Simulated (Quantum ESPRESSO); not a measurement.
# Core-hole calculation of the In K edge in In (I4/mmm)

What does one-electron theory with a core hole give for the In K edge of In (I4/mmm)?

Method: X-ray absorption near-edge structure, plane-wave PAW LDA, one-electron final states by a Lanczos continued fraction, in Quantum ESPRESSO 7.5.

## Step 1: The starting structure

The structure is tetragonal, space group I4/mmm (No. 139). The conventional cell has a = 3.251 Å, b = 3.251 Å, c = 4.947 Å, α = 90.00°, β = 90.00°, γ = 90.00°. Nearest to In lie 12 In at 3.25 to 3.38 Å.

## Step 2: Ground state of the crystal

The ground state comes first: it tells whether the system has a gap, which decides how the excited electron is treated.

Input file scf.in:

```
&control
   calculation='scf', prefix='x', pseudo_dir='../pp', outdir='tmp', tprnfor=.true.
/
&system
   ibrav=0, nat=1, ntyp=1, nbnd=11
   ecutwfc=41, ecutrho=240
   occupations='smearing', smearing='mv', degauss=0.015
/
&electrons
   conv_thr=1.0e-08, electron_maxstep=120
   mixing_beta=0.5
/
ATOMIC_SPECIES
In3 1.0 In.lda-dn-kjpaw.UPF
CELL_PARAMETERS angstrom
  -1.62547000 1.62547000 2.47370000
  1.62547000 -1.62547000 2.47370000
  1.62547000 1.62547000 -2.47370000
ATOMIC_POSITIONS crystal
In3  0.00000000 0.00000000 0.00000000
K_POINTS automatic
11 11 11 0 0 0
```

Input file In.lda-dn-kjpaw.ld1.in:

```
&input
   title='In', zed=49., rel=1, iswitch=3, dft='PZ',
   config='[Kr] 5s2 5p1 4d10'
/
&inputp
   file_pseudopw='In.lda-dn-kjpaw.UPF', author='',
   lpaw=.true.,
   pseudotype=3,
   lloc=-1,
   rcloc=1.9,
   which_augfun='PSQ',
   rmatch_augfun_nc=.true.,
   nlcc=.true.,
   new_core_ps=.true.,
   rcore=1.2,
   tm=.true.,
   lgipaw_reconstruction=.true., use_paw_as_gipaw=.true.
/
6
5S  1  0  2.00  0.00  1.80  2.00  0.0
5S  1  0  0.00  3.00  1.80  2.00  0.0
5P  2  1  1.00  0.00  1.90  2.50  0.0
5P  2  1  0.00  6.00  1.90  2.50  0.0
4D  3  2 10.00  0.00  1.40  1.70  0.0
4D  3  2  0.00  5.00  1.40  1.70  0.0
```

Run with:

```sh
$ OMP_NUM_THREADS=1 mpirun --oversubscribe --bind-to none -np 4 pw.x -nk 4 -in scf.in > scf.out
```

Log:

```text
     [... banner and references ...]
using ibrav=0 with symmetry is DISCOURAGED, use correct ibrav instead

     G-vector sticks info
     --------------------

     Using Slab Decomposition

     bravais-lattice index     =            0
     lattice parameter (alat)  =       6.3814  a.u.
     unit-cell volume          =     176.4256 (a.u.)^3
     number of atoms/cell      =            1
     number of atomic types    =            1
     number of electrons       =        13.00
     number of Kohn-Sham states=           11
     kinetic-energy cutoff     =      41.0000  Ry
     charge density cutoff     =     240.0000  Ry
     scf convergence threshold =      1.0E-08
     mixing beta               =       0.5000
     number of iterations used =            8  plain     mixing
     Exchange-correlation= SLA  PZ   NOGX NOGC
                           (   1   1   0   0   0   0   0)

     celldm(1)=   6.381428  celldm(2)=   0.000000  celldm(3)=   0.000000
     celldm(4)=   0.000000  celldm(5)=   0.000000  celldm(6)=   0.000000

     crystal axes: (cart. coord. in units of alat)
               a(1) = (  -0.481349   0.481349   0.732534 )
               a(2) = (   0.481349  -0.481349   0.732534 )
               a(3) = (   0.481349   0.481349  -0.732534 )

     reciprocal axes: (cart. coord. in units 2 pi/alat)
               b(1) = (  0.000000  1.038748  0.682562 )
               b(2) = (  1.038748  0.000000  0.682562 )
               b(3) = (  1.038748  1.038748  0.000000 )

     PseudoPot. #1 for In:     Pseudo is Projector augmented-wave + core cor, Zval = 13.0

     atomic species   valence    mass     pseudopotential
     In3              13.00     1.00000     In( 1.00)

     16 Sym. Ops., with inversion, found

   Cartesian axes

     site n.     atom                  positions (alat units)
         1        In3    tau(   1) = (   0.0000000   0.0000000   0.0000000  )

     number of k points=   126  Marzari-Vanderbilt smearing, width (Ry)=  0.0150

     Number of k-points >= 100: set verbosity='high' to print them.

     Dense  grid:    11099 G-vectors     FFT dimensions: (  32,  32,  32)

     Smooth grid:     6195 G-vectors     FFT dimensions: (  27,  27,  27)

     Initial potential from superposition of free atoms

     starting charge      12.9973, renormalised to      13.0000
     Starting wfcs are    9 randomized atomic wfcs +    2 random wfcs
     Checking if some PAW data can be deallocated...

     per-process dynamical memory:    18.6 Mb

     Self-consistent Calculation

     iteration #  1     ecut=    41.00 Ry     beta= 0.50
     Davidson diagonalization with overlap
     ethr =  1.00E-02,  avg # of iterations =  4.6

     Threshold (ethr) on eigenvalues was too large:
     Diagonalizing with lowered threshold

     Davidson diagonalization with overlap
     ethr =  4.81E-05,  avg # of iterations =  4.1

     total energy              =    -400.33795654 Ry
     estimated scf accuracy    <       0.00609233 Ry

     iteration #  2     ecut=    41.00 Ry     beta= 0.50
     Davidson diagonalization with overlap
     ethr =  4.69E-05,  avg # of iterations =  2.0

     total energy              =    -400.33875956 Ry
     estimated scf accuracy    <       0.00048081 Ry

     iteration #  3     ecut=    41.00 Ry     beta= 0.50
     Davidson diagonalization with overlap
     ethr =  3.70E-06,  avg # of iterations =  2.6

     total energy              =    -400.33877323 Ry
     estimated scf accuracy    <       0.00006987 Ry

     iteration #  4     ecut=    41.00 Ry     beta= 0.50
     Davidson diagonalization with overlap
     c_bands:  1 eigenvalues not converged
     ethr =  5.37E-07,  avg # of iterations =  2.1

     total energy              =    -400.33877999 Ry
     estimated scf accuracy    <       0.00000043 Ry

     iteration #  5     ecut=    41.00 Ry     beta= 0.50
     Davidson diagonalization with overlap
     ethr =  3.34E-09,  avg # of iterations =  4.5

     total energy              =    -400.33878068 Ry
     estimated scf accuracy    <       0.00000042 Ry

     iteration #  6     ecut=    41.00 Ry     beta= 0.50
     Davidson diagonalization with overlap
     ethr =  3.24E-09,  avg # of iterations =  2.0

     End of self-consistent calculation

     Number of k-points >= 100: set verbosity='high' to print the bands.

     the Fermi energy is     9.9819 ev

!    total energy              =    -400.33878075 Ry
     total all-electron energy =    -11753.116841 Ry
     estimated scf accuracy    <          4.1E-10 Ry
     smearing contrib. (-TS)   =      -0.00003462 Ry
     internal energy E=F+TS    =    -400.33874614 Ry

     The total energy is F=E-TS. E is the sum of the following terms:
     one-electron contribution =     -34.37941971 Ry
     hartree contribution      =      29.45137720 Ry
     xc contribution           =     -45.46161788 Ry
     ewald contribution        =     -87.01998028 Ry
     one-center paw contrib.   =    -262.92910546 Ry

     convergence has been achieved in   6 iterations

     Forces acting on atoms (cartesian axes, Ry/au):

     atom    1 type  1   force =     0.00000000    0.00000000    0.00000000

     Total force =     0.000000     Total SCF correction =     0.000000

     XML data file, charge density, pseudopotentials, collected wavefunctions

=------------------------------------------------------------------------------=
   JOB DONE.
=------------------------------------------------------------------------------=
```

Wall time 4.5 s (4 MPI ranks of Intel Xeon Platinum 8488C (Sapphire Rapids), shared host); peak memory 0.07 GiB; 17 s of CPU time.

Absorbing atoms carry a label of their own (element plus a letter or digit), as the spectrum program needs them as separate species.

The mesh shows no gap, so the system is treated as a metal and the core electron is put at the Fermi level (neutral cell).

## Step 3: Spectrum without a core hole, In atom 1

Without a hole the spectrum is the empty density of states of the right symmetry on the absorber, weighted by matrix elements. It needs only the small cell and serves as the baseline.

The absorber has 4 In at 3.25 Å and 8 In at 3.38 Å (distorted cuboctahedral, site symmetry 4/mmm).

Input file xspectra.in:

```
&input_xspectra
   calculation='xanes_dipole', edge='K'
   prefix='x', outdir='tmp', xiabs=1, xe0=9.9819
   xonly_plot=.false., x_save_file='xanes.sav'
   xniter=3000, xcheck_conv=20, xerror=0.005
   xcoordcrys=.false., xepsilon(1)=1, xepsilon(2)=0, xepsilon(3)=0
/
&plot
   xnepoint=501, xemin=-10, xemax=70, terminator=.true., cut_occ_states=.true.
   xgamma=0.4
/
&pseudos
   filecore='../In.wfc'
/
&cut_occ
   cut_desmooth=0.1, cut_stepl=0.05, cut_stepu=0.05, cut_ierror=1e-5
/
10 10 10 0 0 0
```

Run with:

```sh
$ OMP_NUM_THREADS=1 mpirun --oversubscribe --bind-to none -np 4 xspectra.x -nk 4 -in xspectra.in > xspectra.out
```

Log:

```text
     [... banner and references ...]
Reading input_file

     calculation: xanes_dipole

     xepsilon  [cartesian coordinates]:   1.000000   0.000000   0.000000

     xonly_plot: FALSE
        => complete calculation: Lanczos + spectrum plot

     filecore (core-wavefunction file): ../In.wfc

     main plot parameters:
        cut_occ_states: TRUE
        gamma_mode:  constant
        -> using xgamma [eV]:  0.40
        xemin [eV]: -10.00
        xemax [eV]:  70.00
        xnepoint:  501
        xe0 [eV]:   9.981900 (energy zero read in input file)

[...]
x_save_file name:
     ->  xanes.sav
     x_save_file version:  2

     ... End STEP 1 ...

     ... Begin STEP 2 ...

     The spectrum is calculated using the following parameters:
        xe0 [eV]:    9.9819
        the occupied states are elimintate from the spectrum
        xemin [eV]: -10.00
        xemax [eV]:  70.00
        xnepoint:  501
        constant broadening parameter [eV]:    0.400
        Core level energy [eV]: -0.2794E+05
         (from electron binding energy of neutral atoms in X-ray data booklet)

     Cross-section successfully written in xanes.dat

     ... End STEP 2 ...

                                END JOB XSpectra
```

It took 56 s on 4 MPI ranks; peak memory 0.11 GiB; 3.7 min of CPU time.

The core hole lives too briefly for so narrow a line (tabulated full width 7.9 eV). The run keeps xgamma small, and the tables are broadened afterwards: Lorentzian half width 3.96 eV (not a setting of the program: the run's 0.4 eV curve was folded afterwards with a further Lorentzian).

The In K spectrum, In atom 1, no core hole (energy from the energy zero of the input (xe0, at the border of filled and empty states); intensity scaled to a mean of 1 over the first 20 eV; folded afterwards to Lorentzian half width 3.96 eV; the points at xe0, where the cut of filled states can leave a spike, are interpolated; polarised curves are means over the symmetry-equivalent atoms):

```tsv
E (eV)	isotropic	ε ⊥ c	ε ∥ c
-2.0	0.42	0.42	0.44
-1.0	0.51	0.50	0.54
0.0	0.62	0.61	0.65
1.0	0.74	0.72	0.77
2.0	0.85	0.84	0.88
3.0	0.95	0.94	0.98
4.0	1.03	1.02	1.06
5.0	1.09	1.08	1.11
6.0	1.12	1.12	1.14
7.0	1.13	1.13	1.13
8.0	1.12	1.12	1.11
9.0	1.09	1.10	1.07
10.0	1.06	1.07	1.03
11.0	1.02	1.04	0.99
12.0	0.99	1.00	0.97
13.0	0.96	0.97	0.95
14.0	0.95	0.95	0.95
15.0	0.95	0.94	0.97
16.0	0.97	0.95	0.99
17.0	0.99	0.98	1.02
18.0	1.03	1.01	1.06
19.0	1.07	1.06	1.10
20.0	1.12	1.10	1.15
21.0	1.16	1.15	1.19
22.0	1.19	1.18	1.21
23.0	1.21	1.21	1.21
24.0	1.21	1.22	1.19
25.0	1.19	1.21	1.16
26.0	1.17	1.19	1.13
27.0	1.14	1.16	1.11
28.0	1.12	1.13	1.10
29.0	1.10	1.10	1.10
30.0	1.09	1.09	1.10
31.0	1.09	1.09	1.10
32.0	1.10	1.10	1.10
```

Main maxima below 30 eV (height): 6.8 eV (1.13) and 23.4 eV (1.21). A K edge sees empty p states on the absorber.

## Step 4: Supercell without a hole, the energy reference

The photon energy needs a difference of total energies, so the cell and mesh of the coming hole run are first run without a hole.

Input file scf.in:

```
&control
   calculation='scf', prefix='x', pseudo_dir='../pp', outdir='tmp', tprnfor=.true.
/
&system
   ibrav=0, nat=6, ntyp=1, nbnd=48
   ecutwfc=41, ecutrho=240
   occupations='smearing', smearing='mv', degauss=0.015
/
&electrons
   conv_thr=6.0e-08, electron_maxstep=120
   mixing_beta=0.5
/
ATOMIC_SPECIES
In 1.0 In.lda-dn-kjpaw.UPF
CELL_PARAMETERS angstrom
  -4.87641000 1.62547000 2.47370000
  -4.87641000 -1.62547000 -2.47370000
  0.00000000 -3.25094000 4.94740000
ATOMIC_POSITIONS crystal
In   0.00000000 0.00000000 0.00000000
In   0.16666667 0.16666667 0.50000000
In   0.33333333 0.33333333 0.00000000
In   0.50000000 0.50000000 0.50000000
In   0.66666667 0.66666667 0.00000000
In   0.83333333 0.83333333 0.50000000
K_POINTS automatic
5 5 5 0 0 0
```

Run with:

```sh
$ OMP_NUM_THREADS=1 mpirun --oversubscribe --bind-to none -np 4 pw.x -nk 4 -in scf.in > scf.out
```

Log:

```text
     [... banner and references ...]
[banner, memory and clock lines left out]
Found identity + (  0.1667  0.1667 -0.5000) symmetry
     This is a supercell, fractional translations are disabled
     using ibrav=0 with symmetry is DISCOURAGED, use correct ibrav instead

     G-vector sticks info

     bravais-lattice index     =            0
     lattice parameter (alat)  =      10.7798  a.u.
     unit-cell volume          =    1058.5534 (a.u.)^3
[...]
atom    3 type  1   force =    -0.00001522    0.00000000    0.00000000
     atom    4 type  1   force =     0.00000000    0.00000000    0.00000000
     atom    5 type  1   force =     0.00001522   -0.00000000    0.00000000
     atom    6 type  1   force =    -0.00000939   -0.00000000   -0.00000000

     Total force =     0.000025     Total SCF correction =     0.000041
     SCF correction compared to forces is large: reduce conv_thr to get better values

     XML data file, charge density, pseudopotentials, collected wavefunctions
[key lines of the parts left out:]
!    total energy              =   -2402.03684792 Ry
the Fermi energy is    10.0696 ev
convergence has been achieved in   7 iterations
```

The job ended after 35 s (4 MPI ranks; peak memory 0.17 GiB; 2.3 min of CPU time).

Reference energy: -959455.863 eV with the cores included.

## Step 5: The atom with a core hole

The final state has one core electron fewer, so a PAW data set is made for an atom with that hole.

Input file In.lda-dn-kjpaw-1sch.ld1.in:

```
&input
   title='In', zed=49., rel=1, iswitch=3, dft='PZ',
   config='1s1 2s2 2p6 3s2 3p6 3d10 4s2 4p6 5s2 5p2 4d10'
/
&inputp
   file_pseudopw='In.lda-dn-kjpaw-1sch.UPF', author='',
   lpaw=.true.,
   pseudotype=3,
   lloc=-1,
   rcloc=1.9,
   which_augfun='PSQ',
   rmatch_augfun_nc=.true.,
   nlcc=.true.,
   new_core_ps=.true.,
   rcore=1.2,
   tm=.true.,
   zval=14,
   lgipaw_reconstruction=.true., use_paw_as_gipaw=.true.
/
6
5S  1  0  2.00  0.00  1.80  2.00  0.0
5S  1  0  0.00  3.00  1.80  2.00  0.0
5P  2  1  2.00  0.00  1.90  2.50  0.0
5P  2  1  0.00  6.00  1.90  2.50  0.0
4D  3  2  10.00  0.00  1.40  1.70  0.0
4D  3  2  0.00  5.00  1.40  1.70  0.0
```

Run with:

```sh
$ ld1.x < In.lda-dn-kjpaw-1sch.ld1.in > In.lda-dn-kjpaw-1sch.ld1.out
```

Log:

```text
     [... banner and references ...]
PAW data will be used for GIPAW calculation
     --------------------------- All-electron run ----------------------------

     In
     scalar relativistic calculation

     atomic number is 49.00
     dft =PZ   lsd =0 sic =0 latt =0  beta=0.20 tr2=1.0E-14
     Exchange-correlation= PZ
                           (   1   1   0   0   0   0   0)
     mesh =1241 r(mesh) = 100.30140 a.u. xmin = -7.00 dx = 0.01250
     1 Ry =  13.60569312 eV, c = 137.03599908

     n l     nl                  e(Ry)          e(Ha)          e(eV)
     1 0     1S 1( 1.00)     -2084.6193     -1042.3097    -28362.6907
     2 0     2S 1( 2.00)      -317.4475      -158.7237     -4319.0931
     2 1     2P 1( 6.00)      -288.3045      -144.1523     -3922.5831
[...]
3 2     3D 1(10.00)       -34.9086       -17.4543      -474.9561
[...]
4 2     4D 1(10.00)        -1.9202        -0.9601       -26.1251

     final scf error:  7.3E-15 reached in  46 iterations

     Etot =   -9693.024260 Ry,   -4846.512130 Ha, -131880.313521 eV

     Ekin =   10032.234067 Ry,    5016.117034 Ha,  136495.498059 eV
     Encl =  -23921.665279 Ry,  -11960.832639 Ha, -325470.836777 eV
     Eh   =    4475.232259 Ry,    2237.616130 Ha,   60888.636773 eV
     Exc  =    -278.825308 Ry,    -139.412654 Ha,   -3793.611577 eV

     normalization and overlap integrals

     s(1S/1S) =  1.000000  <r> =   0.0295  <r2> =    0.0012  r(max) =   0.0192
     s(1S/2S) = -0.012882
     s(1S/3S) = -0.005388
     s(1S/4S) = -0.002409
[...]
s(2S/2S) =  1.000000  <r> =   0.1268  <r2> =    0.0189  r(max) =   0.1076
[...]
s(2P/2P) =  1.000000  <r> =   0.1099  <r2> =    0.0147  r(max) =   0.0849
[...]
Encl =  -23921.665279 Ry,  -11960.832639 Ha, -325470.836777 eV
     Eh   =    4475.232259 Ry,    2237.616130 Ha,   60888.636773 eV
     Exc  =    -278.825308 Ry,    -139.412654 Ha,   -3793.611577 eV

     normalization and overlap integrals

[...]
s(3S/5S) = -0.000299
[...]
s(3P/5P) = -0.000195
     s(3D/3D) =  1.000000  <r> =   0.3146  <r2> =    0.1175  r(max) =   0.2517
     s(3D/4D) = -0.000526
     s(4S/4S) =  1.000000  <r> =   0.8239  <r2> =    0.7687  r(max) =   0.7469
     s(4S/5S) = -0.000186
     s(4P/4P) =  1.000000  <r> =   0.8868  <r2> =    0.8996  r(max) =   0.7852
     s(4P/5P) = -0.000119
     s(5S/5S) =  1.000000  <r> =   2.4028  <r2> =    6.6024  r(max) =   2.0303
     s(5P/5P) =  1.000000  <r> =   3.2180  <r2> =   12.1293  r(max) =   2.5426
     s(4D/4D) =  1.000000  <r> =   1.0989  <r2> =    1.4388  r(max) =   0.8897

     ------------------------ End of All-electron run ------------------------

     ---------------------- Testing the pseudopotential ----------------------

     In
     scalar relativistic calculation

     atomic number is 49.00   valence charge is 14.00
     dft = SLA  PZ   NOGX NOGC   lsd =0 sic =0 latt =0  beta=0.20 tr2=1.0E-14
     mesh =1241 r(mesh) = 100.30140 xmin = -7.00 dx = 0.01250

     n l     nl             e AE (Ry)        e PS (Ry)    De AE-PS (Ry)
     1 0     5S   1( 2.00)       -0.78260       -0.78260        0.00000
     2 1     5P   1( 2.00)       -0.28622       -0.28622        0.00000
     3 2     4D   1(10.00)       -1.92016       -1.92016        0.00000

     eps = 6.2E-16  iter =  4

     Etot =   -9693.024260 Ry,   -4846.512130 Ha, -131880.313521 eV
     Etotps =  -391.239720 Ry,    -195.619860 Ha,   -5323.087568 eV

     Ekin =     258.038315 Ry,     129.019158 Ha,    3510.790128 eV
     Encl =    -491.358743 Ry,    -245.679371 Ha,   -6685.276270 eV
     Ehrt =     120.906007 Ry,      60.453004 Ha,    1645.010031 eV
     Ecxc =    -278.825299 Ry,    -139.412650 Ha,   -3793.611457 eV
     (Ecc =     -23.858542 Ry,     -11.929271 Ha,    -324.612007 eV)

     ---------------------- End of pseudopotential test ----------------------
```

Run time: 1 s. Hardware: 1 MPI rank; peak memory 0.13 GiB.

Removing the core electron and adding it to the valence shell costs the free atom 28025.9 eV.

(Continued in part 2 of 4.)

[Banner, clock and machine lines of the logs are left out without a mark of their own.]

[Logs are printed without paths, hosts, clocks, repeated set-up lines and the standing remarks that a program may print on its own settings, such as how far it seeks lower states.]

[Hosts, paths, dates, database ids (printed as entryN), source tags and the programs' standing remarks are cut or masked in the printed files.]

[Lists of maxima count a maximum above −3 eV only where it reaches 4 % of the highest in the window and stands out from its surroundings by 2 % of it (1.5 % where it reaches 55 %); shoulders and weaker maxima are passed over, and of the rest the first, up to two pre-edge ones and the few strongest are named.]
